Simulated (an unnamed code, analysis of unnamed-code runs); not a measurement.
# Calculated records

**Does the charge change how S moves in SrAl2S4 (Cccm)?**

The cell holds 55 atoms: 8 Sr, 16 Al and 31 S. Its edges and angles: a = 14.695 Å, b = 11.978 Å, c = 11.937 Å, α = 75.8°, β = 52.2°, γ = 52.0°. It derives from SrAl2S4 (space group Cccm). Nearest the centre at fractional (0.501, 0.501, 0.749): Al12 at 1.31 Å, Al14 at 1.31 Å, S48 at 1.81 Å, S28 at 3.26 Å, S30 at 3.27 Å, S31 at 3.42 Å, S25 at 3.42 Å, S26 at 3.46 Å.

| Item | Value |
| --- | --- |
| method | plane-wave PAW DFT, PBEsol; nudged elastic band between two relaxed defect structures (and 2 further levels or steps) |
| program | unnamed code and analysis of the unnamed code runs 0.2.0 |
| settings of one run | cutoff 420 eV, 1×1×1 k-mesh, hop length ideal 3.39801 Å, images 5, climbing True, optimiser quadratic models, initial path idpp, NEB f tol 0.04 eV/Å |
| cost | 2 runs, 36 min in all on 4 threads of Arm Neoverse V1, shared host (the runs of this entry) |
| notes | One k-point samples the zone, so gaps and level spacings can miss the band edges. The program’s warnings: symmetry auto disabled. |
| barrier at charge plus 2 | 1.68 eV |
| barrier at charge 0 | 2.89 eV |

The barrier is lowest at charge +2 (1.68 eV) and highest at 0 (2.89 eV). No image-charge correction is applied.

[Hosts, paths, dates, database ids (printed as entryN), source tags and the programs' standing remarks are cut or masked in the printed files.]
